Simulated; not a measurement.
**Fermi-contact shifts in Li2CuP2O7**

Wanted: contact shifts and dipolar anisotropies of 7Li, 31P and 17O in paramagnetic Li2CuP2O7 at 340 K.

Method: DFT, PBEsol+U, plane-wave PAW, default files (PAW set soft_2), collinear spin, scalar-relativistic.

## (1) Starting point

The cell holds 24 atoms: 2 Cu, 4 P, 14 O and 4 Li. Cell: a = 5.309 Å, b = 6.271 Å, c = 8.890 Å, α = 110.3°, β = 91.8°, γ = 105.5°.

The cell is a computed entry of the Materials Project; it need not be the form that is stable at ambient conditions. The atoms were relaxed beforehand at this level of theory at fixed cell, with all moments parallel.

## (2) All moments parallel

With all Cu moments parallel, the spin density at each nucleus is that of the fully magnetised paramagnet. A Hubbard U holds the open shell closer to the ion than the plain functional does, which changes how much spin reaches the ligands.

Contents of input.yaml:

```yaml
crystal:
  lattice:
    - [5.3089561963, 0.0, 0.0]
    - [-1.6759860567, 6.0424839938, 0.0]
    - [-0.2833468192, -3.2777357217, 8.2591428558]
  atoms:
    - { symbol: Cu, position: [0.873868043, 0.385925514, 0.6150527695], spin: 1.0 }
    - { symbol: Cu, position: [0.126131957, 0.614074486, 0.3849472305], spin: 1.0 }
    - { symbol: P, position: [0.7556296782, 0.8505624341, 0.5978234652] }
    - { symbol: P, position: [0.3842611373, 0.3007829413, 0.1219338241] }
    - { symbol: P, position: [0.6157388627, 0.6992170587, 0.8780661759] }
    - { symbol: P, position: [0.2443703218, 0.1494375659, 0.4021765348] }
    - { symbol: O, position: [0.9199358996, 0.1141445937, 0.6653510578] }
    - { symbol: O, position: [0.9497351725, 0.6960683749, 0.5792846988] }
    - { symbol: O, position: [0.664804504, 0.4441161246, 0.1263884251] }
    - { symbol: O, position: [0.8076406447, 0.548625579, 0.8301401574] }
    - { symbol: O, position: [0.7343412534, 0.9042775822, 0.0387007994] }
    - { symbol: O, position: [0.4370758022, 0.2265677257, 0.5524924737] }
    - { symbol: O, position: [0.4061780236, 0.1861475514, 0.2596515903] }
    - { symbol: O, position: [0.5938219764, 0.8138524486, 0.7403484097] }
    - { symbol: O, position: [0.5629241978, 0.7734322743, 0.4475075263] }
    - { symbol: O, position: [0.2656587466, 0.0957224178, 0.9612992006] }
    - { symbol: O, position: [0.1923593553, 0.451374421, 0.1698598426] }
    - { symbol: O, position: [0.335195496, 0.5558838754, 0.8736115749] }
    - { symbol: O, position: [0.0502648275, 0.3039316251, 0.4207153012] }
    - { symbol: O, position: [0.0800641004, 0.8858554063, 0.3346489422] }
    - { symbol: Li, position: [0.8670201612, 0.229815468, 1.0376966897] }
    - { symbol: Li, position: [0.7139308611, 0.7849276599, 0.23422757] }
    - { symbol: Li, position: [0.2860691389, 0.2150723401, 0.76577243] }
    - { symbol: Li, position: [0.1329798388, 0.770184532, -0.0376966897] }
magnetization:
  spin_polarized: true
kpoints:
  mp_grid: { grid: [5, 4, 3] }
scf:
  lower_state_search: "off"
  occupations: { method: fermi_dirac, width: 0.02 }
hamiltonian:
  xc: pbesol
  hubbard: [{ species: Cu, l: d, u_eff: 6 }]
output:
  efg:
    contact_densities: true
    quadrupole_moments_barn: { Cu: -0.22, O: -0.02558, Li: -0.0401 }
  forces: false
  write_density: true
  write_potential: true
  elf: true
  volumetric_format: npy
```

Run with:

```console
> dft run input.yaml --threads 4 --pin off --max-ram 16384MiB --backend cpu --events-out ev --progress --plain --runs-dir out
```

Numbers of over 12 decimals in the logs are rounded to 6 here.

What it wrote:

```text
[a pick of lines, long numbers rounded; other set-up, energy and force rows are left out]
Functional definition: PBEsol
Crystal: 24 atoms, lattice volume = 264.947 Å³
Basis set: ecut = 420 eV, 5167 PW (Γ)
Symmetry: 2 space group operations
Magnetic group: BNS 2.4 (UNI 4), of the structure as read, at distance tolerance 6.4e-5 Å
k-points: 31 of 60
Functional: x = pbesol(κ = 0.804, μ = 0.123457), c = pbesol(β = 0.046)
SCF iter   1: F=—  HF=-24828.107463 eV  |F-HF|=—  |Δ(HF+E_count)|=         —  Δρ=1.16e-1 (↑5.04e-2 ↓1.16e-1)  dr2=7.06e1  dr2_m=4.32e0  M=0.069 μB ∫|m|=0.144 μB  β_m=0.30  ethr=3.10e-3  ⟨swp⟩=6.9  Hψ=28738  notcnv=0  defer=219
preconditioner: auto → Kerker (q_TF=auto, 2.492 Å⁻¹)  [metal: Δε(μ)=0.002 eV  Ē_g=16.932 eV  σ=0.020 eV  W_gap=0.03  n_scr=70 (ndim 8)  ℏωp=26.0 eV  f_vac=0.009  D(μ)=25.40/eV (n_scr^D=318)]
SCF iter   2: F=—  HF=-24816.046324 eV  |F-HF|=—  |Δ(HF+E_count)|=    1.21e1  Δρ=5.68e-2 (↑2.97e-2 ↓5.68e-2)  dr2=1.98e1  dr2_m=1.60e0  M=0.575 μB ∫|m|=0.614 μB  β_m=0.30  ethr=3.10e-3  ⟨swp⟩=3.5  Hψ=12926  notcnv=0  defer=1125
SCF iter   3: F=—  HF=-24812.203909 eV  |F-HF|=—  |Δ(HF+E_count)|=    3.84e0  Δρ=2.46e-2 (↑2.46e-2 ↓2.29e-2)  dr2=4.93e0  dr2_m=5.09e-1  M=0.675 μB ∫|m|=0.724 μB  β_m=0.30  ethr=3.10e-3  ⟨swp⟩=2.9  Hψ=11098  notcnv=0  defer=1086
SCF iter   4: F=—  HF=-24811.397394 eV  |F-HF|=—  |Δ(HF+E_count)|=   8.07e-1  Δρ=1.41e-2 (↑1.41e-2 ↓1.36e-2)  dr2=1.96e0  dr2_m=1.09e-1  M=1.139 μB ∫|m|=1.179 μB  β_m=0.30  ethr=3.10e-3  ⟨swp⟩=2.2  Hψ=10034  notcnv=0  defer=1090
SCF iter   5: F=—  HF=-24811.694328 eV  |F-HF|=—  |Δ(HF+E_count)|=   2.97e-1  Δρ=2.14e-2 (↑8.70e-3 ↓2.14e-2)  dr2=1.10e0  dr2_m=2.88e-1  M=1.760 μB ∫|m|=1.810 μB  β_m=1.00  ethr=1.27e-3  ⟨swp⟩=4.2  Hψ=9293  notcnv=0  defer=1090
SCF iter   6: F=—  HF=-24812.025728 eV  |F-HF|=—  |Δ(HF+E_count)|=   3.31e-1  Δρ=1.13e-2 (↑4.74e-3 ↓1.13e-2)  dr2=4.89e-1  dr2_m=6.57e-2  M=2.000 μB ∫|m|=2.091 μB  β_m=1.00  ethr=7.16e-4  ⟨swp⟩=3.3  Hψ=11398  notcnv=0  defer=1098
SCF iter   7: F=—  HF=-24812.201170 eV  |F-HF|=—  |Δ(HF+E_count)|=   1.75e-1  Δρ=6.16e-3 (↑3.17e-3 ↓6.16e-3)  dr2=2.71e-1  dr2_m=7.33e-3  M=2.000 μB ∫|m|=2.113 μB  β_m=1.00  ethr=3.18e-4  ⟨swp⟩=3.8  Hψ=8795  notcnv=0  defer=1098
SCF iter   8: F=—  HF=-24812.361737 eV  |F-HF|=—  |Δ(HF+E_count)|=   1.61e-1  Δρ=7.05e-3 (↑3.88e-3 ↓7.05e-3)  dr2=1.62e-1  dr2_m=7.70e-3  M=2.000 μB ∫|m|=2.110 μB  β_m=0.30  ethr=1.76e-4  ⟨swp⟩=3.3  Hψ=9464  notcnv=0  defer=1110
SCF iter   9: F=—  HF=-24812.471774 eV  |F-HF|=—  |Δ(HF+E_count)|=   1.10e-1  Δρ=2.32e-3 (↑2.32e-3 ↓1.37e-3)  dr2=2.62e-2  dr2_m=2.58e-3  M=2.000 μB ∫|m|=2.120 μB  β_m=0.60  ethr=1.05e-4  ⟨swp⟩=2.1  Hψ=8080  notcnv=0  defer=1143
SCF iter  10: F=—  HF=-24812.624080 eV  |F-HF|=—  |Δ(HF+E_count)|=   1.52e-1  Δρ=3.23e-3 (↑2.36e-3 ↓3.23e-3)  dr2=3.01e-2  dr2_m=1.55e-2  M=2.000 μB ∫|m|=2.128 μB  β_m=0.80  ethr=1.70e-5  ⟨swp⟩=2.8  Hψ=10493  notcnv=0  defer=1153
[...]
SCF iter  15: F=—  HF=-24812.706710 eV  |F-HF|=—  |Δ(HF+E_count)|=   2.96e-4  Δρ=3.31e-4 (↑1.32e-4 ↓3.31e-4)  dr2=8.71e-4  dr2_m=4.72e-5  M=2.000 μB ∫|m|=2.121 μB  β_m=0.98  ethr=1.37e-6  ⟨swp⟩=2.0  Hψ=9283  notcnv=0  defer=1166
SCF iter  16: F=—  HF=-24812.706640 eV  |F-HF|=—  |Δ(HF+E_count)|=   7.01e-5  Δρ=2.87e-4 (↑1.22e-4 ↓2.87e-4)  dr2=5.06e-4  dr2_m=4.19e-5  M=2.000 μB ∫|m|=2.121 μB  β_m=0.89  ethr=5.66e-7  ⟨swp⟩=2.0  Hψ=8424  notcnv=0  defer=1166
SCF iter  17: F=—  HF=-24812.706543 eV  |F-HF|=—  |Δ(HF+E_count)|=   9.65e-5  Δρ=4.07e-5 (↑4.05e-5 ↓4.07e-5)  dr2=7.74e-5  dr2_m=1.47e-7  M=2.000 μB ∫|m|=2.121 μB  β_m=0.95  ethr=3.29e-7  ⟨swp⟩=2.0  Hψ=8165  notcnv=0  defer=1166
SCF iter  18: F=—  HF=-24812.706456 eV  |F-HF|=—  |Δ(HF+E_count)|=   8.71e-5  Δρ=5.74e-5 (↑3.33e-5 ↓5.74e-5)  dr2=3.83e-5  dr2_m=6.08e-7  M=2.000 μB ∫|m|=2.121 μB  β_m=0.97  ethr=5.02e-8  ⟨swp⟩=2.7  Hψ=10269  notcnv=0  defer=1166
SCF iter  19: F=—  HF=-24812.706453 eV  |F-HF|=—  |Δ(HF+E_count)|=   2.84e-6  Δρ=2.45e-5 (↑2.25e-5 ↓2.45e-5)  dr2=6.05e-6  dr2_m=4.49e-8  M=2.000 μB ∫|m|=2.121 μB  β_m=0.88  ethr=2.49e-8  ⟨swp⟩=2.0  Hψ=8206  notcnv=0  defer=1166
SCF iter  20: F=—  HF=-24812.706453 eV  |F-HF|=—  |Δ(HF+E_count)|=   2.30e-8  Δρ=1.99e-5 (↑1.31e-5 ↓1.99e-5)  dr2=3.22e-6  dr2_m=5.70e-8  M=2.000 μB ∫|m|=2.121 μB  β_m=0.76  ethr=3.93e-9  ⟨swp⟩=2.5  Hψ=9471  notcnv=0  defer=1166
SCF iter  21: F=—  HF=-24812.706453 eV  |F-HF|=—  |Δ(HF+E_count)|=   4.58e-7  Δρ=6.82e-6 (↑4.77e-6 ↓6.82e-6)  dr2=5.28e-7  dr2_m=1.66e-8  M=2.000 μB ∫|m|=2.121 μB  β_m=0.88  ethr=2.09e-9  ⟨swp⟩=2.0  Hψ=8428  notcnv=0  defer=1167
iter 22 met the thresholds in force, and the SCF goes on: an eigenvalue changes by 0.42 meV, over its tolerance of 0.07 meV (output.eigenvalues, Limitations)
SCF iter  22: F=-24812.706453 eV  HF=-24812.706453 eV  |F-HF|=2.04e-8  |Δ(HF+E_count)|=   1.24e-7  Δρ=2.69e-6 (↑2.55e-6 ↓2.69e-6)  dr2=6.21e-8  dr2_m=3.76e-9  M=2.000 μB ∫|m|=2.121 μB  β_m=0.94  ethr=6.49e-11  ⟨swp⟩=13.6  Hψ=37175  notcnv=0
SCF iter  23: F=-24812.706453 eV  HF=-24812.706453 eV  |F-HF|=2.16e-8  |Δ(HF+E_count)|=   1.92e-8  Δρ=1.74e-6 (↑1.74e-6 ↓1.73e-6)  dr2=2.75e-8  dr2_m=5.66e-11  M=2.000 μB ∫|m|=2.121 μB  ethr=4.03e-11  ⟨swp⟩=1.7  Hψ=16633  notcnv=0
SCF 1 converged in 23 iterations: F = -24812.706453 eV  dr2 = 2.75e-8
[...]
atom   6  P  V_zz =    +4.821671   η = 0.7085   by run symmetry: allowed
            electrostatic potential = -1488.359310 V   contact ρ = 15950.080704 e/Å³   contact ρ_s (e/Å³): all electrons +0.061251, valence +0.060988
  atom   7  O  V_zz =    +9.420394   η = 0.4592   by run symmetry: allowed   C_q = -5.8267 MHz
            electrostatic potential = -619.555891 V   contact ρ = 2142.354495 e/Å³   contact ρ_s (e/Å³): all electrons +0.497752, valence +0.589387
  atom   8  O  V_zz =    +8.682239   η = 0.8896   by run symmetry: allowed   C_q = -5.3702 MHz
            electrostatic potential = -618.981053 V   contact ρ = 2142.529049 e/Å³   contact ρ_s (e/Å³): all electrons +0.953608, valence +1.122511
  atom   9  O  V_zz =    +7.655919   η = 0.2598   by run symmetry: allowed   C_q = -4.7354 MHz
            electrostatic potential = -620.334556 V   contact ρ = 2142.980880 e/Å³   contact ρ_s (e/Å³): all electrons -0.003412, valence +0.000368
  atom  10  O  V_zz =    +8.885812   η = 0.4756   by run symmetry: allowed   C_q = -5.4961 MHz
            electrostatic potential = -619.713968 V   contact ρ = 2142.612998 e/Å³   contact ρ_s (e/Å³): all electrons +0.407478, valence +0.502723
  atom  11  O  V_zz =    +7.916259   η = 0.2571   by run symmetry: allowed   C_q = -4.8964 MHz
            electrostatic potential = -620.159385 V   contact ρ = 2142.994045 e/Å³   contact ρ_s (e/Å³): all electrons +0.016507, valence +0.037558
  atom  12  O  V_zz =    +8.625632   η = 0.4067   by run symmetry: allowed   C_q = -5.3351 MHz
            electrostatic potential = -620.091401 V   contact ρ = 2143.183967 e/Å³   contact ρ_s (e/Å³): all electrons -0.021408, valence -0.019256
  atom  13  O  V_zz =   +13.271796   η = 0.3796   by run symmetry: allowed   C_q = -8.2089 MHz
            electrostatic potential = -618.576610 V   contact ρ = 2141.416017 e/Å³   contact ρ_s (e/Å³): all electrons +0.001018, valence +0.012360
  atom  14  O  V_zz =   +13.271796   η = 0.3796   by run symmetry: allowed   C_q = -8.2089 MHz
            electrostatic potential = -618.576610 V   contact ρ = 2141.416017 e/Å³   contact ρ_s (e/Å³): all electrons +0.001018, valence +0.012360
  atom  15  O  V_zz =    +8.625632   η = 0.4067   by run symmetry: allowed   C_q = -5.3351 MHz
            electrostatic potential = -620.091401 V   contact ρ = 2143.183967 e/Å³   contact ρ_s (e/Å³): all electrons -0.021408, valence -0.019256
  atom  16  O  V_zz =    +7.916259   η = 0.2571   by run symmetry: allowed   C_q = -4.8964 MHz
            electrostatic potential = -620.159385 V   contact ρ = 2142.994045 e/Å³   contact ρ_s (e/Å³): all electrons +0.016507, valence +0.037558
  atom  17  O  V_zz =    +8.885812   η = 0.4756   by run symmetry: allowed   C_q = -5.4961 MHz
            electrostatic potential = -619.713968 V   contact ρ = 2142.612998 e/Å³   contact ρ_s (e/Å³): all electrons +0.407478, valence +0.502723
  atom  18  O  V_zz =    +7.655919   η = 0.2598   by run symmetry: allowed   C_q = -4.7354 MHz
            electrostatic potential = -620.334556 V   contact ρ = 2142.980880 e/Å³   contact ρ_s (e/Å³): all electrons -0.003412, valence +0.000368
  atom  19  O  V_zz =    +8.682239   η = 0.8896   by run symmetry: allowed   C_q = -5.3702 MHz
            electrostatic potential = -618.981053 V   contact ρ = 2142.529049 e/Å³   contact ρ_s (e/Å³): all electrons +0.953608, valence +1.122511
  atom  20  O  V_zz =    +9.420394   η = 0.4592   by run symmetry: allowed   C_q = -5.8267 MHz
            electrostatic potential = -619.555891 V   contact ρ = 2142.354495 e/Å³   contact ρ_s (e/Å³): all electrons +0.497752, valence +0.589387
  atom  21  Li V_zz =    +0.239634   η = 0.8086   by run symmetry: allowed   C_q = -0.2324 MHz
            electrostatic potential = -168.101625 V   contact ρ = 92.977458 e/Å³   contact ρ_s (e/Å³): all electrons +0.000584, valence +0.000586
  atom  22  Li V_zz =    +0.097494   η = 0.8841   by run symmetry: allowed   C_q = -0.0945 MHz
            electrostatic potential = -168.198444 V   contact ρ = 92.937642 e/Å³   contact ρ_s (e/Å³): all electrons -0.000348, valence -0.000347
  atom  23  Li V_zz =    +0.097494   η = 0.8841   by run symmetry: allowed   C_q = -0.0945 MHz
            electrostatic potential = -168.198444 V   contact ρ = 92.937642 e/Å³   contact ρ_s (e/Å³): all electrons -0.000348, valence -0.000347
  atom  24  Li V_zz =    +0.239634   η = 0.8086   by run symmetry: allowed   C_q = -0.2324 MHz
            electrostatic potential = -168.101625 V   contact ρ = 92.977458 e/Å³   contact ρ_s (e/Å³): all electrons +0.000584, valence +0.000586
--- Band table (eV; the first three rows and the last of 62) ---
  k-point 0 ↑: bands = ["-107.5736", "-107.5732", "-65.6379", "-65.6364", "-65.4853", "-65.4837", "-64.0867", "-64.0866", "-37.9717", "-37.9698", "-37.8357", "-37.8356", "-16.9725", "-16.7878", "-15.6981", "-15.5192", "-14.4741", "-14.2828", "-13.9561", "-13.8612", "-13.4992", "-13.4959", "-13.4186", "-13.4134", "-13.2042", "-13.1198", "-5.6122", "-5.5492", "-4.0056", "-3.5583", "-3.1749", "-2.9204", "-2.3342", "-1.8 [...]
  k-point 1 ↑: bands = ["-107.5736", "-107.5732", "-65.6379", "-65.6364", "-65.4853", "-65.4837", "-64.0867", "-64.0866", "-37.9717", "-37.9698", "-37.8357", "-37.8356", "-16.9476", "-16.8209", "-15.6505", "-15.5613", "-14.4482", "-14.3061", "-13.9504", "-13.8635", "-13.5084", "-13.4841", "-13.4225", "-13.4091", "-13.2066", "-13.1254", "-5.5997", "-5.5455", "-4.0039", "-3.5665", "-3.1481", "-2.9634", "-2.3366", "-1.9 [...]
  k-point 2 ↑: bands = ["-107.5736", "-107.5732", "-65.6379", "-65.6364", "-65.4853", "-65.4837", "-64.0867", "-64.0866", "-37.9715", "-37.9699", "-37.8357", "-37.8356", "-16.9350", "-16.8029", "-15.6945", "-15.5342", "-14.4686", "-14.2929", "-13.9851", "-13.8687", "-13.5182", "-13.4648", "-13.4375", "-13.3968", "-13.2075", "-13.1172", "-5.6177", "-5.5524", "-3.8901", "-3.3097", "-3.0699", "-2.9443", "-2.2402", "-1.9 [...]
  k-point 30 ↓: bands = ["-106.6238", "-106.6235", "-64.3913", "-64.3895", "-64.3401", "-64.3385", "-63.7230", "-63.7229", "-37.9712", "-37.9699", "-37.8357", "-37.8357", "-16.8426", "-16.7942", "-15.5454", "-15.4862", "-14.3520", "-14.2697", "-13.8750", "-13.6970", "-13.5078", "-13.4603", "-13.4274", "-13.3569", "-13.1502", "-13.1021", "-5.5113", "-5.4461", "-3.5785", "-2.8716", "-2.0560", "-1.9700", "-1.8471", "-1. [...]
Occupation matrices written to <dir>
[key lines of the parts left out:]
SCF converged after 23 iterations
Magnetization: 2.0000 μB (78.0000 up, 76.0000 down)
Free energy (F): -24812.706453 eV
Fermi energy:    4.929341 eV
```

Elapsed: 65 s, on 4 threads of Intel Xeon Platinum 8488C (Sapphire Rapids), shared host; peak memory 2 GiB.

The cell holds 2.00 μB on 2 Cu, so S = 0.50. The contact field is B = (2μ₀/3) μB ρ_s, 7.769 T for 1 e/Å³, and A_iso = γB/(2πS) sums over all ions. The valence part leaves out the polarisation of the shells that the files keep in the core (H has none; for Li and Na most or all inner electrons count as valence):

```
 site  atom  atoms in cell                                                links to Cu  field (T)  valence part (T)  A_iso (MHz)
Li(1)    21              2                             1 Cu through links of 110° (1)    0.00454           0.00455        0.150
Li(2)    22              2                      2 Cu through links of 106 to 107° (2)   -0.00270          -0.00269      -0.0895
 P(1)     3              2  4 Cu through links of 121 to 125° (2) and 130 to 134° (2)      0.476             0.474         16.4
 P(2)     4              2                             1 Cu through links of 127° (1)     0.0213            0.0257        0.734
 O(1)     7              2                                   bonded to 1 Cu at 1.98 Å       3.87              4.58        -44.7
 O(2)     8              2                           bonded to 2 Cu at 1.97 to 2.02 Å       7.41              8.72        -85.6
 O(3)     9              2                                       nearest Cu at 2.99 Å    -0.0265           0.00286        0.306
 O(4)    10              2                                   bonded to 1 Cu at 1.92 Å       3.17              3.91        -36.6
 O(5)    11              2                                         no Cu within 3.2 Å      0.128             0.292        -1.48
 O(6)    12              2                                   bonded to 1 Cu at 2.23 Å     -0.166            -0.150         1.92
 O(7)    13              2                                         no Cu within 3.2 Å    0.00791            0.0960      -0.0913
```

Spin density in the bc plane at fractional x = 0.266, with atoms of P and O and Li within 0.2 Å of it.

Ten even steps from '_' (-0.021 e/Å³) to '@' (0.064 e/Å³), each cell a mean:
```
--==++--::::::::::::::::::::::::::
------::::::::::::::::::::::::::::
::::::::::::::::::::::::::::::::::
::::::::::::::::::::::::::::::::::
::::::::::::::::::::::::::::::::::
::::::::::::::::::::::::::::::::::
::::::::::::::::::::::::::::::::::
::::::::::::::::::::::::::::::::::
::::::::::::::::::::::::::::::::::
::::::::::::::::::::::::::::::::::
::::::::::::::::::::::::::::::::::
::::::::::::::::::::::::::::::::::
::::::::::::::::::::::....::::::::
::::::::::::::::::::..__..::::::::
::::::::::::::::::::..__::::::::::
::::::::::::::::::::**--::::::::::
::::::::::::::::::::--::::::::::::
::::::::::::::--==--::::::::::::::
::::::::::::::==@@**--::::::::::::
::::::::::::::--**==::::::::::::::
::::::::::::--++--::::::::::::::::
::::::::::--====--::::::::::::::::
::::::::::::----::::::::::::::::::
::::----::::::::::::::::::::::::::
```
Columns run along b (6.3 Å), rows up along c (8.9 Å). Atoms in or near the plane, at fractional coordinates: P at (0.15, 0.40), O at (0.10, 0.96), Li at (0.22, 0.77).

[end of part 1 of 2]

[Logs are printed without paths, hosts, clocks, repeated set-up lines and the standing remarks that a program may print on its own settings, such as how far it seeks lower states.]

[Hosts, paths, dates, database ids (printed as entryN), source tags and the programs' standing remarks are cut or masked in the printed files.]
